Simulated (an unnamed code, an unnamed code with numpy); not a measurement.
Entries from a set of simulations; values are calculated unless marked as measured.

**Carriers in HfO2**

Symmetry: P4_2/mnm, No. 136, tetragonal system. Conventional cell: a = 4.831 Å, b = 4.831 Å, c = 3.210 Å, α = 90.00°, β = 90.00°, γ = 90.00°. Hf has 6 O at 2.08 to 2.09 Å nearest. Nearest to O lie 3 Hf at 2.08 to 2.09 Å. Farther neighbours and most contacts between anions are not listed.

```yaml
method: DFT PBEsol, scalar-relativistic, plane waves, PAW; PAW set soft_1
program: the unnamed code and the unnamed code with numpy post-processing
settings_of_one_run: cutoff 600 eV, 4×4×6 k-mesh, fixed occupations, PAW set soft 1
cost: 5 runs, 87 s in all on 4 threads of Arm Neoverse N1, shared host (the runs of this entry)
notes: Semilocal functionals usually give gaps that are too small, and light masses that are too light along with them. Spin–orbit coupling is left out, which can shift and split bands of the heavier elements.
gap: 3.894 eV, direct
valence_band_maximum: Γ
conduction_band_minimum: Γ
electron_masses_m: 0.602, 0.794, 0.794
hole_masses_m: 1.98, 1.98, 2.4
seebeck_coefficient_at_300_k_n_type_1e19_cm_minus3_x_y_z: -266, -266, -283 µV/K
seebeck_coefficient_at_300_k_p_type_1e19_cm_minus3_x_y_z: 386, 386, 390 µV/K
```

HfO2 has a direct gap of 3.89 eV at this level, from Γ to Γ, with conductivity masses of 0.72 mₑ (from the curvature) for electrons and 2.1 mₑ for holes. A second conduction valley lies only 0.231 eV higher and fills at high doping or temperature.

[Launcher and loader lines and one remark on files are left out of these logs.]

[Logs are printed without paths, hosts, clocks, repeated set-up lines and the standing remarks that a program may print on its own settings, such as how far it seeks lower states.]

[Hosts, paths, dates, database ids (printed as entryN), source tags and the programs' standing remarks are cut or masked in the printed files.]
